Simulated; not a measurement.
# Charge state −1 of C_O in SiO2 (P3_121), part 2 of 2

How does the lattice of SiO2 (P3_121) respond to C_O at charge −1, and which states lie at the filling edge? The model is a cell of 72 host atoms with 1 O taken out and 1 C put in.

Plane-wave PAW DFT, r2SCAN; relaxation and single points of a defect supercell at fixed charge in a uniform background.

So far: The starting structure; Relaxation, r2SCAN.

### 3. Single point on the relaxed structure

Level of this step: plane-wave PAW DFT, r2SCAN; single point of a charged defect supercell on the structure relaxed with r2SCAN; PAW set soft_1.

The relaxed structure is kept and the sampling changed to a 2×2×2 shifted mesh. This run also reports how far each state near the gap is spread, and the spin density at the nuclei.

The sampling is now a 2×2×2 shifted mesh.

The input, qm1_M1.point/input.yaml:

```yaml
crystal:
  checkpoint: "../qm1_M1.relax.run"
  host: checkpoint
total_charge: -1
basis:
  ecutwfc: 500
  xc_grid: 2
hamiltonian:
  xc: r2scan
  pseudopotentials: { kind: paw, paw: { folder: soft_1 } }
kpoints:
  mp_grid: { grid: [2, 2, 2], shift: [0.5, 0.5, 0.5] }
magnetization:
  spin_polarized: true
  initial_magnetization: 1
  spin_locking: { lock_magnetization: hard }
scf:
  occupations: { method: fermi_dirac, width: 0.01 }
  max_iter: 100
output:
  forces: true
  eigenvalues: true
  charged_corrections:
    epsilon: [2.49, 2.49, 2.52]
    static_epsilon: [4.64, 4.64, 4.86]
    defect_position: [0.293394, 0.427913, 0.558959]
  eigenstates: { localisation: true }
  populations: true
  efg: {}
checkpoint:
  read: "../qm1_M1.relax.run"
  write: "../qm1_M1.point.run"
  compress: false
  write_wavefunctions: false
  write_every: 100000
```

Command:

```
$ dft run input.yaml --threads 4 --pin off --max-ram 15073MiB --backend cpu --events-out ev --progress --plain --runs-dir out
```

Numbers of over 12 decimals in the logs are rounded to 6 here.

Output:

```text
[...]
crystal.checkpoint: the structure is that of <dir>, a `relax` run, at its step 7: its result, under r2scan at a charge of -1 e; 72 atoms read, 0 with a starting moment; crystal.structure_sha256 for this input is
[...]
Crystal: 72 atoms, lattice volume = 908.797 Å³
Basis set: ecut = 500 eV, 23025 PW (Γ), exchange–correlation on 144×144×160 points (8 copies of the dense FFT grid, shifted against one another)
Bands: 264, of which v1, the nominal top of the filled ones, is band 192 counted from 1 (191 counted from 0)
Symmetry: 1 space group operations
[...]
k-points: 4 of 8 (time reversal used)
[...]
Stability of the state it starts from, as read at its close in the collinear treatment: not read, because the mixer in use, unlike msr1, does not test its closes by its own steps (another_mixer); its run was given moments
Starting moments: Σ|m| = 1 μB on 72 of 72 sites; this step starts from the density that it was given
[...]
SCF iter   6: F=-42394.045859 eV  HF=-42394.045859 eV  |F-HF|=8.13e-9  |Δ(HF+E_count)|=   7.56e-9  Δρ=1.05e-6 (↑8.36e-7 ↓1.05e-6)  dr2=2.41e-8  dr2_τ=1.63e-10  dr2_m=6.78e-10  M=1.000 μB ∫|m|=1.105 μB  ethr=2.61e-11  ⟨swp⟩=7.6  Hψ=7316  notcnv=0
SCF 1 converged in 6 iterations: F = -42394.045859 eV  dr2 = 2.41e-8
[...]
this state was not tested for a lower state beside it, because the mixer in use, unlike msr1, does not test its closes by its own steps (another_mixer; see scf.mixing.algorithm and scf.lower_state_search)
SCF converged after 6 iterations
Magnetization: 1.0000 μB (192.0000 up, 191.0000 down)
Absolute magnetization: 1.1066 μB (∫|ρ↑−ρ↓|, with the PAW one-centre terms)
[...]
Per-site moments (μB) at R_I (Å): [(1.6345775106791075e-6, 0.664292), (-0.000174903, 0.661670), (7.761202004385483e-6, 0.663807), [... 69 left out ...]
Free energy (F): -42394.045859 eV
[...]
Internal energy: -42394.045859 eV  (E = F + TS)
E sigma→0 (E₀):  -42394.045859 eV
Fermi energy:    6.378179 (↑ 7.134888, ↓ 6.378179) eV
[...]
--- Forces (eV/Å), atoms counted from 1 ---
  atom   1  Si    -0.00249228    -0.00072476    -0.00300475
  atom   2  Si    -0.00441822    -0.00191754    -0.00527163
  [... 1 atom left out ...]
  atom   4  O      0.00478215    -0.00330288     0.00454749
  [... 4 atoms left out ...]
  atom   9  O     -0.00254776     0.00100997     0.00289481
  atom  10  Si     0.00453927    -0.00392478     0.00531484
  [... 3 atoms left out ...]
  atom  14  C      0.00210113    -0.00728591    -0.00101070
  atom  15  O     -0.00225650     0.00538883    -0.00058010
  atom  16  O     -0.00044293    -0.00199215    -0.00428176
  [... 13 atoms left out ...]
  atom  30  Si     0.00213016     0.00223345    -0.00130751
  [... 3 atoms left out ...]
  atom  34  O     -0.00300970     0.00287162    -0.00058808
  atom  35  O      0.00932586     0.00403336     0.00229054
  [... 9 atoms left out ...]
  atom  45  O     -0.00182324    -0.00032531     0.00019193
  [... 27 atoms left out ...]
  max |Σ_I F_I| component: 1.91e-3 eV/Å
--- PAW observables at the nuclei: V_zz in 10²¹ V/m², potentials from the cell's mean, atoms counted from 1 ---
  [... 6 lines on atoms farther from the defect left out ...]
  atom   4  O  V_zz =    +8.378161   η = 0.3396   by run symmetry: allowed
            electrostatic potential = -619.679101 V   contact ρ = 2152.911910 e/Å³   contact ρ_s (e/Å³): all electrons +0.092737, valence +0.140672
  [... 8 lines on atoms farther from the defect left out ...]
  atom   9  O  V_zz =    +8.787445   η = 0.3063   by run symmetry: allowed
[...]
atom  10  Si V_zz =    -6.548305   η = 0.0885   by run symmetry: allowed
[...]
atom  14  C  V_zz =    +5.099816   η = 0.2135   by run symmetry: allowed
[...]
atom  15  O  V_zz =    +8.918689   η = 0.2961   by run symmetry: allowed
[...]
atom  16  O  V_zz =    +8.662802   η = 0.1891   by run symmetry: allowed
[...]
atom  30  Si V_zz =    -6.205280   η = 0.2487   by run symmetry: allowed
[...]
atom  34  O  V_zz =    +8.013086   η = 0.2124   by run symmetry: allowed
[...]
atom  35  O  V_zz =    +8.487408   η = 0.2720   by run symmetry: allowed
[...]
atom  45  O  V_zz =    +9.244307   η = 0.1692   by run symmetry: allowed
[...]
F Makov-Payne    = n/a  (the rows are of the electrons' constant alone; dft place-levels tells what screens the charge)
[...]
--- Band table (eV; the first three rows and the last of 8) ---
[...]
[... further k-points left out ...]
--- Löwdin populations: 72 sites ---
  site symbol       q [e]    m [muB]
     0     Si      2.2042    -0.0000
     1     Si      2.2117    -0.0017
  [... 1 atom left out ...]
     3      O      6.7942     0.0263
  [... 4 atoms left out ...]
     8      O      6.7998     0.0064
     9     Si      2.4353     0.0243
  [... 3 atoms left out ...]
    13      C      4.9365     0.8569
    14      O      6.7970     0.0029
    15      O      6.7995     0.0065
  [... 13 atoms left out ...]
    29     Si      2.4453     0.0223
  [... 3 atoms left out ...]
    33      O      6.7948     0.0154
    34      O      6.7963     0.0213
  [... 9 atoms left out ...]
    44      O      6.7920     0.0031
  [... 27 atoms left out ...]
  spilling = 0.013696 (of n_electrons = 383.000000)
```

Elapsed: 3.7 min, on 4 threads of Arm Neoverse V1, shared host; peak memory 6.1 GiB.

Reading the cycles: dr2 is the Hartree energy of the density residual (eV), the measure of convergence; HF is the Harris–Foulkes estimate of the energy, which meets the free energy F at convergence.

Under r2SCAN at a 2×2×2 shifted mesh the largest force component on this structure is 0.01 eV/Å.

States next to the filling edge at the first k-point, on the run's own zero (eigenstates.tsv). The participation number counts the atoms that a state is spread over, of 72; bands count from 0.

```csv
spin,band,energy (eV),occupation,participation,largest share on,share
down,185,1.878,1.00,27.5,O60,0.10
down,186,1.921,1.00,38.8,O15,0.05
down,187,1.992,1.00,13.7,O4,0.17
down,188,2.042,1.00,17.1,O34,0.15
down,189,3.032,1.00,5.1,C14,0.39
down,190,5.541,1.00,2.2,C14,0.67
down,191,7.214,0.00,2.5,C14,0.62
down,192,9.488,0.00,63.6,O72,0.02
down,193,10.142,0.00,48.8,O18,0.03
down,194,10.274,0.00,47.5,O5,0.05
down,195,10.422,0.00,56.5,O59,0.03
up,186,1.910,1.00,39.8,O15,0.05
up,187,1.975,1.00,14.6,O4,0.17
up,188,2.030,1.00,18.1,O34,0.14
up,189,2.800,1.00,5.5,C14,0.37
up,190,4.695,1.00,2.0,C14,0.70
up,191,5.215,1.00,2.1,C14,0.68
up,192,9.470,0.00,63.7,O72,0.02
up,193,10.136,0.00,49.0,O18,0.03
up,194,10.264,0.00,47.8,O5,0.05
up,195,10.413,0.00,57.4,O59,0.03
up,196,10.900,0.00,56.1,O33,0.03
```

Under r2SCAN at the first k-point of a 2×2×2 shifted mesh, the highest filled state is spin down, spread over 2 of 72 atoms, and the lowest empty one, 1.67 eV above it, is spin down, spread over 2 of 72 atoms.

Löwdin populations of the atoms near the centre, and their excess over far atoms of the same element, which can also hold differences between inequivalent host sites (the log counts sites from 0):

```
atom  distance from the centre (Å)  electrons  excess
 C14                          0.37      4.937       -
Si10                          1.57      2.435   0.230
Si30                          1.65      2.445   0.240
 O16                          2.59      6.799   0.003
  O4                          2.72      6.794  -0.002
 O15                          2.73      6.797   0.001
 O35                          2.74      6.796   0.000
  O9                          2.78      6.800   0.004
```

The largest moments in the atoms' spheres: C14 0.37, O4 0.02, O35 0.02, O34 0.01, O16 0.01, O9 0.00 μB.

Contact couplings A = (2/3) μ0 ge μB gN μN ρs / (2S h), for each element's most abundant magnetic isotope:

```csv
atom,isotope,distance from the centre (Å),contact spin density (e/Å³),A (MHz)
C14,13C,0.37,0.486,80.9
Si10,29Si,1.57,-0.387,50.9
Si30,29Si,1.65,-0.370,48.7
O35,17O,2.74,0.195,-17.5
O4,17O,2.72,0.0927,-8.3
O9,17O,2.78,0.0738,-6.6
O45,17O,3.33,0.0594,-5.3
Si38,29Si,4.27,0.0255,-3.4
O34,17O,2.84,0.0366,-3.3
O70,17O,3.57,0.0344,-3.1
```

From the caveats of place-levels on the r2SCAN run of this state at a 2×2×2 shifted mesh, each cut to its opening words:

- charge −1 (1 μB): its displacements don't fall off away from the defect: farther atoms stand 0.028 Å off the host's places
- charge −1 (1 μB): flagged: stability check not made

### 4. What came out

| Item | Value |
| --- | --- |
| charge | −1 |
| total moment | 1.00 μB, locked in the input |
| energy gained in the first finished relaxation of this state as set up | 5.13 eV, from the randomly displaced start |
| largest displacement from the ideal sites | 0.37 Å |
| neighbours of C14 | Si 1.75, Si 1.75, O 2.76, O 2.81, O 2.81, O 2.83 Å |
| correction by place-levels, image charge and alignment (r2SCAN) | 0.39 eV |
| move of C14 off its site | 0.37 Å |
| highest filled state at the first k-point | spin down, spread over 2 of 72 atoms |
| lowest empty state at the first k-point | 1.67 eV above it, spin down, spread over 2 of 72 atoms |
| largest contact hyperfine coupling | 81 MHz (13C, C14) |

What this shows: At charge −1 the cell relaxes by 5.13 eV from its start (a figure that depends in part on that start) in its first finished relaxation; after the last one (r2SCAN) atoms stand up to 0.37 Å from the ideal sites; at the first k-point the highest filled state is spread over 2 of 72 atoms and the lowest empty one lies 1.67 eV above it. place-levels (r2SCAN) holds charge −1 at 1 μB, and puts (0/−1) at 4.21 eV and (−1/−2) at 5.96 eV above the valence top, with a gap of 6.60 eV. The energy fell by 5.127 eV from the randomly displaced start; against the sites as typed, C14 ends farthest off, by 0.37 Å, once the mean shift is taken out. Against a neutral run at the same places, place-levels reads the difference in charge as narrow (1.05 Å where it is widest against the cell, wide from 1.48 Å); the carrier so read can be that of either run. Limits: r2SCAN makes the gap too small and tends to spread out bound carriers.

[Logs are printed without paths, hosts, clocks, repeated set-up lines and the standing remarks that a program may print on its own settings, such as how far it seeks lower states.]

[Hosts, paths, dates, database ids (printed as entryN), source tags and the programs' standing remarks are cut or masked in the printed files.]

[A defect's name tells the site on which it was built; relaxed atoms can leave that site.]

[For some hosts the program warned that the k-mesh of the response run may be too coarse for force constants and the static dielectric constant; such warnings are not shown here.]
